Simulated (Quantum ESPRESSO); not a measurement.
## AlN: electronic free energy of the static lattice less the lowest against volume, fitted and tested on a withheld row

System: AlN, 1 Al and 1 N in the cell, space group F-43m. From the study “AlN (F-43m): the optical phonon under strain”.

Method: DFT LDA, scalar-relativistic, plane waves, PseudoDojo norm-conserving pseudopotentials (Quantum ESPRESSO 7.5). Settings shared by all rows: cutoff 92 Ry, 12×12×12 k-mesh, fixed occupations, SCF threshold 1.00e-12 Ry.

Each row is one run; the cell is scaled evenly and the fractional positions agree within 0.0002.

Computed values, one withheld (times on 4 MPI ranks of Arm Neoverse V2, shared host):

```tsv
volume (Å³/atom)	electronic free energy of the static lattice less the lowest (meV/atom)	time
9.5588	26.64	6.8 s
9.8639	6.36	6.3 s
10.169	0.00	6 s
10.474	?	7.4 s
10.779	21.73	7.1 s
```

Q: Choose a law, fit it, and give the withheld electronic free energy of the static lattice less the lowest (volume = 10.474 Å³/atom).

**Law.** Energy against volume follows the Birch–Murnaghan form, which is a polynomial in the Eulerian strain: second order (which fixes B′ at 4), a parabola in t = (V/10.169)^(−2/3) − 1. In symbols, E = c0 + c1 t + c2 t², with electronic free energy of the static lattice less the lowest in meV/atom.

**Fit.** Least squares on 4 rows gives c0 = 0.013336, c1 = 0.99154 and c2 = 14990.4.

```tsv
volume (Å³/atom)	t	computed	fit	computed − fit
9.5588	0.042117	26.64	26.646	-0.006
9.8639	0.020516	6.36	6.343	0.017
10.169	0	0.00	0.013	-0.013
10.779	-0.038093	21.73	21.728	0.002
```

The slope vanishes at t = -3.31e-5, so the minimum lies at V = 10.169 × (1 + t)^(−3/2) = 10.17 Å³/atom. There B = V d²E/dV² = (4/9)(1 + t)² (d²E/dt²) / V = 210 GPa.

**Prediction.** At volume = 10.474 Å³/atom, t = -0.019509, so the law predicts 5.699 meV/atom. The computed value is 5.67 meV/atom, 0.029 below the prediction. The row lies between fitted rows, so this is an interpolation.

[Host names and launcher messages were left out of these logs when they were recorded.]

[Logs are printed without paths, hosts, clocks, repeated set-up lines and the standing remarks that a program may print on its own settings, such as how far it seeks lower states.]

[Hosts, paths, dates, database ids (printed as entryN), source tags and the programs' standing remarks are cut or masked in the printed files.]
